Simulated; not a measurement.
## Polarisability and absorbance of two-dimensional TiSe2 (model structure)

A sheet has no bulk dielectric constant, so the results for TiSe2 (model structure) are given per area. The cell was made here by substitution or stacking, whether or not such a phase is known.

Calculated with an electronic-structure code; DFT, PBE, plane-wave PAW, default files, scalar-relativistic, independent-particle optical response without local fields.

**1. The structure**

The cell holds 3 atoms: 2 Se and 1 Ti. Cell: a = 3.676 Å, b = 3.676 Å, c = 29.815 Å, α = 90.0°, β = 90.0°, γ = 120.0°. All S replaced by Se in a single layer of TiS2. Vacuum lies along c. The height across the vacuum is the one that the program set for its solve, not the one typed.

**2. Relaxation**

The structure was built or cut out here, so it is relaxed before any spectrum is computed.

This step: DFT, PBE, plane-wave PAW, default files, scalar-relativistic, relaxation.

Input file input.yaml:

```yaml
crystal:
  lattice:
    - [3.67572825, 0.0, 0.0]
    - [-1.83786413, 3.18327404, 0.0]
    - [0.0, 0.0, 18.80316428]
  atoms:
    - { symbol: Se, position: [0.66666667, 0.33333333, 0.57997908] }
    - { symbol: Se, position: [0.33333333, 0.66666667, 0.42002092] }
    - { symbol: Ti, position: [0.0, 0.0, 0.50009908] }
  periodic: [true, true, false]
kpoints:
  mp_grid: { grid: [8, 8, 1] }
scf:
  occupations: { method: fermi_dirac, width: 0.05 }
hamiltonian:
  xc: pbe
  pseudopotentials: { kind: paw }
output:
  forces: true
  stress: true
relax:
  f_tol: 0.02
  max_steps: 50
  cell: {}
```

The run is started by

```console
> dft run input.yaml --threads 4 --pin off --max-ram 8192MiB --backend cpu --events-out ev --progress --plain --runs-dir out
```

Numbers of over 12 decimals in the logs are rounded to 6 here.

The program printed:

```text
Warning: crystal.periodic: the lattice vector that does not repeat stood 0.000° off the slab's normal, 18.803 Å along it as the deck builds it. The run solves the slab on a vector along the normal, 29.815 Å long, with every atom where it was (on the deck's vector they left 15.80 Å outside them, and the widest stretch free of ions among them is 1.51 Å). A fractional position that the run reports is one of the run's ce [...]
crystal.periodic: the lattice vector that does not repeat stood 0.000° off the slab's normal, 18.803 Å along it as the deck builds it. The run solves the slab on a vector along the normal, 29.815 Å long, with every atom where it was (on the deck's vector they left 15.80 Å outside them, and the widest stretch free of ions among them is 1.51 Å). A fractional position that the run reports is one of the run's cell, which [...]
Engine: dft, aarch64-unknown-linux-gnu
Pseudopotentials: kind: paw
Pseudopotential: Se, paw, valence charge 16, recommended cutoff 420 eV (normal), Se.paw
Pseudopotential: Ti, paw, valence charge 12, recommended cutoff 420 eV (normal), Ti.paw
Functional definition: PBE
  parameter kappa = 0.804
  parameter beta = 0.066725
  exchange = pbe_x(kappa = kappa, mu = beta*pi^2/3)
  correlation = pbe_c(beta = beta)
Crystal: 3 atoms, lattice volume = 348.866 Å³
Basis set: ecut = 420 eV, 6831 PW (Γ), exchange–correlation on 50×50×400 points (8 copies of the dense FFT grid, shifted against one another)
Bands: 27, of which v1, the nominal top of the filled ones, is band 22 counted from 1 (21 counted from 0)
Symmetry: 6 space group operations
Space group: P3m1 (ITA 156), of the structure as read, at distance tolerance 7.0e-5 Å
k-points: 10 of 64 (time reversal used)
Non-local potential: Se, projectors of the file, l = 0: 2, l = 1: 2, l = 2: 3, l = 3: 1
Non-local potential: Ti, projectors of the file, l = 0: 3, l = 1: 2, l = 2: 3, l = 3: 1
PAW form: soft (Blöchl's): semilocal exchange-correlation on the pseudo side does not see the compensation charge
PAW one-centre angular grid: Se, 590 points (default); XC on 64 Gauss nodes
PAW one-centre angular grid: Ti, 590 points (default); XC on 64 Gauss nodes
Initial density: superposition of atomic densities (neutral atoms: chi_scale 0, normalization atom), corrected by the library's trained network
Initial wavefunctions: pseudopotential atomic-orbital guess
Functional: x = pbe(κ = 0.804, μ = 0.219515), c = pbe(β = 0.066725)
SCF iter   1: F=—  HF=-13441.119542 eV  |F-HF|=—  |Δ(HF+E_count)|=         —  Δρ=1.03e-3  dr2=4.60e-3  ethr=1.77e-3  ⟨swp⟩=11.3  Hψ=1522  notcnv=0
preconditioner: auto → LDOS  [insulator: Δε(μ)=0.578 eV  Ē_g=6.716 eV  σ=0.050 eV  W_gap=0.67  n_scr=18 (ndim 8)  ℏωp=8.0 eV  f_vac=0.775  D(μ)=0.97/eV (n_scr^D=6)  ε∞_Penn≈2.4  β→1.0]
SCF iter   2: F=—  HF=-13441.117050 eV  |F-HF|=—  |Δ(HF+E_count)|=   2.49e-3  Δρ=7.68e-4  dr2=2.82e-3  ethr=1.05e-5  ⟨swp⟩=3.6  Hψ=770  notcnv=0
SCF iter   3: F=—  HF=-13441.116875 eV  |F-HF|=—  |Δ(HF+E_count)|=   1.75e-4  Δρ=4.08e-4  dr2=1.13e-3  ethr=6.42e-6  ⟨swp⟩=2.7  Hψ=478  notcnv=0
SCF iter   4: F=—  HF=-13441.116789 eV  |F-HF|=—  |Δ(HF+E_count)|=   8.59e-5  Δρ=1.52e-4  dr2=1.24e-4  ethr=2.56e-6  ⟨swp⟩=1.7  Hψ=303  notcnv=0
SCF iter   5: F=—  HF=-13441.116773 eV  |F-HF|=—  |Δ(HF+E_count)|=   1.65e-5  Δρ=2.26e-5  dr2=3.53e-6  ethr=2.81e-7  ⟨swp⟩=2.0  Hψ=343  notcnv=0
SCF iter   6: F=—  HF=-13441.116770 eV  |F-HF|=—  |Δ(HF+E_count)|=   2.23e-6  Δρ=5.05e-6  dr2=2.35e-7  ethr=8.01e-9  ⟨swp⟩=3.0  Hψ=464  notcnv=0
SCF iter   7: F=-13441.116771 eV  HF=-13441.116771 eV  |F-HF|=7.99e-8  |Δ(HF+E_count)|=   2.87e-7  Δρ=1.47e-6  dr2=6.77e-9  ethr=2.27e-10  ⟨swp⟩=6.9  Hψ=1071  notcnv=0
SCF 1 converged in 7 iterations: F = -13441.116771 eV  dr2 = 6.77e-9
  greatest PAW one-centre occupation: 1.000 electrons in one spin orbital (limit 2), on the Se atom at site 0 (counted from 0), in its partial waves of l = 2
relax step   1: F+E_penalty+E_count = -13441.11677068 eV  Δ(F+E_penalty+E_count) = +0.000e0 eV  max|allowed force component| = 1.060e-1 eV/Å  Δτ_max = 0.0000 Å  P = -2.883 N/m  Ω = 348.866 Å³  fix = [c, alpha, beta]  reactions: c -0.000 N/m  (7 SCF iters, dr2 threshold 1.00e-7 eV, accepted)
Crystal: 3 atoms, lattice volume = 327.942 Å³
Basis set: ecut = 420 eV, 6285 PW (Γ), exchange–correlation on 50×50×400 points (8 copies of the dense FFT grid, shifted against one another)
Initial density: handed on by an earlier stage of this run
Initial wavefunctions: those handed on with the density
iter 1 solved again at ethr=8.96e-5 eV; its pass at ethr=3.10e-3 eV (dr2=3.94e-2 eV) is discarded
SCF iter   1: F=—  HF=-13441.196475 eV  |F-HF|=—  |Δ(HF+E_count)|=         —  Δρ=1.96e-3  dr2=4.08e-2  ethr=8.96e-5  ⟨swp⟩=2.9  Hψ=1829  notcnv=0
preconditioner: auto → LDOS  [insulator: Δε(μ)=0.306 eV  Ē_g=6.885 eV  σ=0.050 eV  W_gap=0.58  n_scr=18 (ndim 8)  ℏωp=8.2 eV  f_vac=0.770  D(μ)=0.88/eV (n_scr^D=6)  ε∞_Penn≈2.4  β→1.0]
SCF iter   2: F=—  HF=-13441.205368 eV  |F-HF|=—  |Δ(HF+E_count)|=   8.89e-3  Δρ=3.09e-3  dr2=1.14e-1  ethr=8.96e-5  ⟨swp⟩=3.0  Hψ=492  notcnv=0  recentre
SCF iter   3: F=—  HF=-13441.191756 eV  |F-HF|=—  |Δ(HF+E_count)|=   1.36e-2  Δρ=8.64e-4  dr2=6.43e-3  ethr=8.96e-5  ⟨swp⟩=2.9  Hψ=439  notcnv=0
SCF iter   4: F=—  HF=-13441.191000 eV  |F-HF|=—  |Δ(HF+E_count)|=   7.56e-4  Δρ=1.59e-4  dr2=1.59e-4  ethr=1.46e-5  ⟨swp⟩=2.9  Hψ=453  notcnv=0
SCF iter   5: F=—  HF=-13441.191012 eV  |F-HF|=—  |Δ(HF+E_count)|=   1.18e-5  Δρ=2.05e-5  dr2=1.66e-6  ethr=3.61e-7  ⟨swp⟩=3.1  Hψ=442  notcnv=0
SCF iter   6: F=—  HF=-13441.191013 eV  |F-HF|=—  |Δ(HF+E_count)|=   1.11e-6  Δρ=7.38e-6  dr2=5.26e-7  ethr=6.82e-10  ⟨swp⟩=8.4  Hψ=1379  notcnv=0
SCF iter   7: F=-13441.191013 eV  HF=-13441.191013 eV  |F-HF|=4.38e-8  |Δ(HF+E_count)|=   4.48e-7  Δρ=3.23e-6  dr2=1.20e-7  ethr=6.82e-10  ⟨swp⟩=5.0  Hψ=870  notcnv=0
SCF 2 converged in 7 iterations: F = -13441.191013 eV  dr2 = 1.20e-7
  greatest PAW one-centre occupation: 1.000 electrons in one spin orbital (limit 2), on the Se atom at site 1 (counted from 0), in its partial waves of l = 2
relax step   2: F+E_penalty+E_count = -13441.19101349 eV  Δ(F+E_penalty+E_count) = -7.424e-2 eV  max|allowed force component| = 1.116e-1 eV/Å  Δτ_max = 0.0463 Å  P = -0.780 N/m  Ω = 327.942 Å³  energy of the carried Pulay correction = +2.909e-4 eV  fix = [c, alpha, beta]  reactions: c -0.000 N/m  (7 SCF iters, dr2 threshold 3.00e-7 eV, accepted)
Crystal: 3 atoms, lattice volume = 322.659 Å³
Basis set: ecut = 420 eV, 6261 PW (Γ), exchange–correlation on 50×50×400 points (8 copies of the dense FFT grid, shifted against one another)
iter 1 solved again at ethr=6.18e-5 eV; its pass at ethr=3.10e-3 eV (dr2=2.72e-2 eV) is discarded
SCF iter   1: F=—  HF=-13441.189630 eV  |F-HF|=—  |Δ(HF+E_count)|=         —  Δρ=1.71e-3  dr2=2.99e-2  ethr=6.18e-5  ⟨swp⟩=2.0  Hψ=1725  notcnv=0
preconditioner: auto → LDOS  [insulator: Δε(μ)=0.328 eV  Ē_g=7.035 eV  σ=0.050 eV  W_gap=0.58  n_scr=18 (ndim 8)  ℏωp=8.3 eV  f_vac=0.773  D(μ)=0.88/eV (n_scr^D=6)  ε∞_Penn≈2.4  β→1.0]
SCF iter   2: F=—  HF=-13441.196092 eV  |F-HF|=—  |Δ(HF+E_count)|=   6.46e-3  Δρ=3.11e-3  dr2=8.62e-2  ethr=6.18e-5  ⟨swp⟩=2.8  Hψ=408  notcnv=0  recentre
SCF iter   3: F=—  HF=-13441.186257 eV  |F-HF|=—  |Δ(HF+E_count)|=   9.83e-3  Δρ=3.50e-4  dr2=9.97e-4  ethr=6.18e-5  ⟨swp⟩=3.0  Hψ=476  notcnv=0
SCF iter   4: F=—  HF=-13441.186131 eV  |F-HF|=—  |Δ(HF+E_count)|=   1.25e-4  Δρ=5.40e-5  dr2=7.55e-6  ethr=2.27e-6  ⟨swp⟩=2.5  Hψ=394  notcnv=0
SCF iter   5: F=—  HF=-13441.186153 eV  |F-HF|=—  |Δ(HF+E_count)|=   2.14e-5  Δρ=1.58e-5  dr2=9.32e-7  ethr=1.72e-8  ⟨swp⟩=3.4  Hψ=584  notcnv=0
SCF iter   6: F=-13441.186154 eV  HF=-13441.186154 eV  |F-HF|=5.72e-8  |Δ(HF+E_count)|=   7.85e-7  Δρ=3.06e-6  dr2=4.30e-8  ethr=6.82e-10  ⟨swp⟩=6.9  Hψ=1160  notcnv=0
SCF 3 converged in 6 iterations: F = -13441.186154 eV  dr2 = 4.30e-8
relax step   3: F+E_penalty+E_count = -13441.18615367 eV  Δ(F+E_penalty+E_count) = +4.860e-3 eV  max|allowed force component| = 3.118e-1 eV/Å  Δτ_max = 0.0279 Å  P = +0.753 N/m  Ω = 322.659 Å³  energy of the carried Pulay correction = +3.672e-4 eV  fix = [c, alpha, beta]  (6 SCF iters, dr2 threshold 3.00e-7 eV, rejected (line search))
[...]
relax step   4: F+E_penalty+E_count = -13441.19438307 eV  Δ(F+E_penalty+E_count) = -3.370e-3 eV  max|allowed force component| = 1.141e-2 eV/Å  Δτ_max = 0.0041 Å  P = -0.259 N/m  Ω = 325.340 Å³  energy of the carried Pulay correction = +3.283e-4 eV  fix = [c, alpha, beta]  reactions: c -0.000 N/m  (10 SCF iters, accepted)
[...]
relax step   5: F+E_penalty+E_count = -13441.19487908 eV  Δ(F+E_penalty+E_count) = -4.960e-4 eV  max|allowed force component| = 3.050e-3 eV/Å  Δτ_max = 0.0031 Å  P = -0.008 N/m  Ω = 323.509 Å³  energy of the carried Pulay correction = +3.548e-4 eV  fix = [c, alpha, beta]  reactions: c -0.000 N/m  (5 SCF iters, dr2 threshold 9.93e-8 eV, accepted)
Basis set: ecut = 420 eV, 6261 PW (Γ), exchange–correlation on 48×48×400 points (8 copies of the dense FFT grid, shifted against one another)
Initial wavefunctions: pseudopotential atomic-orbital guess (no wavefunctions were taken with the density)
iter 1 solved again at ethr=2.13e-6 eV; its pass at ethr=3.10e-3 eV (dr2=9.36e-4 eV) is discarded
SCF iter   1: F=—  HF=-13441.194392 eV  |F-HF|=—  |Δ(HF+E_count)|=         —  Δρ=2.85e-5  dr2=4.67e-7  ethr=2.13e-6  ⟨swp⟩=5.0  Hψ=2348  notcnv=0
eigensolver tolerance schedule: the retry pair's looser diagonalisation over-reported the residual by 2003.75 of it (diagonalisation noise at an unbounded share of the residual, at the tolerance the schedule requests for it); recorded, not acted on — ethr = c·dr2/N_el stays at c = 1.0e-1
preconditioner: auto → LDOS  [insulator: Δε(μ)=0.286 eV  Ē_g=6.994 eV  σ=0.050 eV  W_gap=0.56  n_scr=18 (ndim 8)  ℏωp=8.3 eV  f_vac=0.772  D(μ)=0.88/eV (n_scr^D=6)  ε∞_Penn≈2.4  β→1.0]
SCF iter   2: F=—  HF=-13441.194445 eV  |F-HF|=—  |Δ(HF+E_count)|=   5.26e-5  Δρ=1.64e-5  dr2=1.00e-6  ethr=1.06e-9  ⟨swp⟩=4.6  Hψ=703  notcnv=0
SCF iter   3: F=—  HF=-13441.194444 eV  |F-HF|=—  |Δ(HF+E_count)|=   3.37e-7  Δρ=6.01e-6  dr2=1.50e-7  ethr=1.06e-9  ⟨swp⟩=2.6  Hψ=515  notcnv=0
SCF iter   4: F=—  HF=-13441.194444 eV  |F-HF|=—  |Δ(HF+E_count)|=   5.32e-8  Δρ=1.72e-6  dr2=1.83e-8  ethr=3.42e-10  ⟨swp⟩=2.6  Hψ=387  notcnv=0
SCF iter   5: F=—  HF=-13441.194444 eV  |F-HF|=—  |Δ(HF+E_count)|=   3.36e-9  Δρ=3.82e-7  dr2=2.34e-10  ethr=4.16e-11  ⟨swp⟩=2.9  Hψ=507  notcnv=0
SCF iter   6: F=—  HF=-13441.194444 eV  |F-HF|=—  |Δ(HF+E_count)|=   1.98e-9  Δρ=1.34e-7  dr2=2.32e-10  ethr=1.00e-12  ⟨swp⟩=3.5  Hψ=566  notcnv=0
SCF iter   7: F=-13441.194444 eV  HF=-13441.194444 eV  |F-HF|=3.93e-10  |Δ(HF+E_count)|=  4.86e-10  Δρ=3.00e-8  dr2=3.52e-12  ethr=1.00e-12  ⟨swp⟩=8.3  Hψ=1595  notcnv=0
SCF 6 converged in 7 iterations: F = -13441.194444 eV  dr2 = 3.52e-12
relax step   6: F+E_penalty+E_count = -13441.19444450 eV  Δ(F+E_penalty+E_count) = +4.346e-4 eV  max|allowed force component| = 2.885e-3 eV/Å  Δτ_max = 0.0000 Å  P = -0.004 N/m  Ω = 323.509 Å³  fix = [c, alpha, beta]  reactions: c -0.000 N/m  stress off target by 4.37e-3 N/m on what of the cell is left free  SCF on the basis re-selected at this cell (its energy is not comparable with the rows above)  (7 SCF iters)
basis re-selected at this cell: Δ(F+E_penalty+E_count) = +4.346e-4 eV, ΔP = +0.003 N/m vs the last step (what re-selecting the basis moved, of the pressure what is left beyond the Pulay correction that the steps carried, after the strain that the cell walked since its last selection, with what the two solves' SCF thresholds leave and, on support functions, any second-order correction that the steps lacked; it is no measure of the basis error at this ecutwfc). The dense FFT grid was sized anew with the basis: this SCF ran on 24×24×200 points, the steps before it on 25×25×200, so part of this shift can come from that change (see relax.cell in the input reference). [rest of the remark cut]
SCF converged after 7 iterations
Free energy (F): -13441.194444 eV
Harris-Foulkes:  -13441.194444 eV  (|F-HF|=3.93e-10)
Internal energy: -13441.187447 eV  (E = F + TS)
E sigma→0 (E₀):  -13441.190946 eV
Entropy (-TS):   -0.006997 eV (-2.332 meV/atom)
Fermi energy:    -5.373122 eV
--- Per-component energies (eV) ---
  E_band       = -1578.297698
  E_kinetic    = 508.353958
  E_local      = -99904.740898  (includes V_loc(G=0)·N_el)
  E_nonlocal   = -1185.261627
  E_hartree    = 49526.482649
  E_xc         = -306.446234
  E_vxc        = -318.970399  (∫ρ·V_xc dr)
  E_paw        = -4868.805882  (= ΣΔE_a)
  E_vpaw       = 269.356947  (= ΣTr[D̂ρ^β])
  E_aug_tail   = -0.001093  (compensation charges beyond the density's cutoff)
  E_ewald      = 42789.231680
  E_smearing   = -0.006997  (= −TS)
  E_closure    = 0.000000  (closes the sum)
  Σ components = -13441.194444   (vs F -13441.194444, Δ=0.00e0)
--- Forces (eV/Å), atoms counted from 1 ---
  atom   1  Se     0.00000000    -0.00000000    -0.00288445
  atom   2  Se    -0.00000000     0.00000000     0.00283602
  atom   3  Ti    -0.00000000     0.00000000     0.00004860
  max |Σ_I F_I| component: 1.64e-7 eV/Å
--- 2D stress c σ (N/m, compression-positive) ---
       -0.004369      -0.000000       0.000000
       -0.000000      -0.004369      -0.000000
        0.000000      -0.000000      -0.000000
  P = ½ c Tr σ = -0.0044 N/m
--- Relaxed structure (5 steps of the walk, 4 accepted, 1 SCFs on fresh bases) ---
  F+E_penalty+E_count = -13441.19444450 eV   max|allowed force component| = 2.885e-3 eV/Å   (the final SCF, on the basis selected at the relaxed cell)
  cell:  # Å, volume = 323.5086 Å³
    - [3.539623, 2.7798601039287266e-9, 0]
    - [-1.769811, 3.065403, 0]
    - [0, 0, 29.815439]
  atoms:
    - { symbol: Se, position: [0.666667, 0.333333, 0.367285] }
    - { symbol: Se, position: [0.333333, 0.666667, 0.263409] }
    - { symbol: Ti, position: [0, 0, 0.315347] }
```

Run time: 12 s. Hardware: 4 threads of Arm Neoverse V2, shared host; peak memory 0.6 GiB.

With the open boundary the program solves in a cell lengthened to 29.8 Å along the normal; volumes below are of that cell.

Step by step:

```tsv
step	energy less that of the first step (eV)	largest force component (eV/Å)	volume (Å³)
1	0.0000	0.1060	348.87
2	-0.0742	0.1116	327.94
3	-0.0694	0.3118	322.66
4	-0.0776	0.0114	325.34
5	-0.0781	0.0031	323.51
6*	-0.0777	0.0029	323.51
```

Relaxation steps marked * repeat the geometry before them on a plane-wave basis chosen anew for their cell, so energy and pressure can jump there. Relaxation step 3 was tried and not accepted.

Forces are held to the 6 operations that the run works with; a distortion that breaks them can't arise in this run.

```tsv
cell as run	before	after	change
a (Å)	3.676	3.540	-3.7 %
b (Å)	3.676	3.540	-3.7 %
```

The atoms that moved most (Å, along periodic axes as changes of fractional coordinates times the final cell, across vacuum about the mean position):

```tsv
atom	dx	dy	dz	length
Se1	0.000	0.000	0.045	0.045
Se2	0.000	0.000	-0.044	0.044
```

Final coordinates:

```
Se Ti
1.0
     3.53962    0.00000    0.00000
    -1.76981    3.06540    0.00000
     0.00000    0.00000   29.81544
Se Ti
2 1
Direct
  0.66667 0.33333 0.36728
  0.33333 0.66667 0.26341
  0.00000 0.00000 0.31535
```

The relaxation ends with a largest force component of 0.0029 eV/Å.

[end of part 1 of 2]

[Logs are printed without paths, hosts, clocks, repeated set-up lines and the standing remarks that a program may print on its own settings, such as how far it seeks lower states.]

[Hosts, paths, dates, database ids (printed as entryN), source tags and the programs' standing remarks are cut or masked in the printed files.]
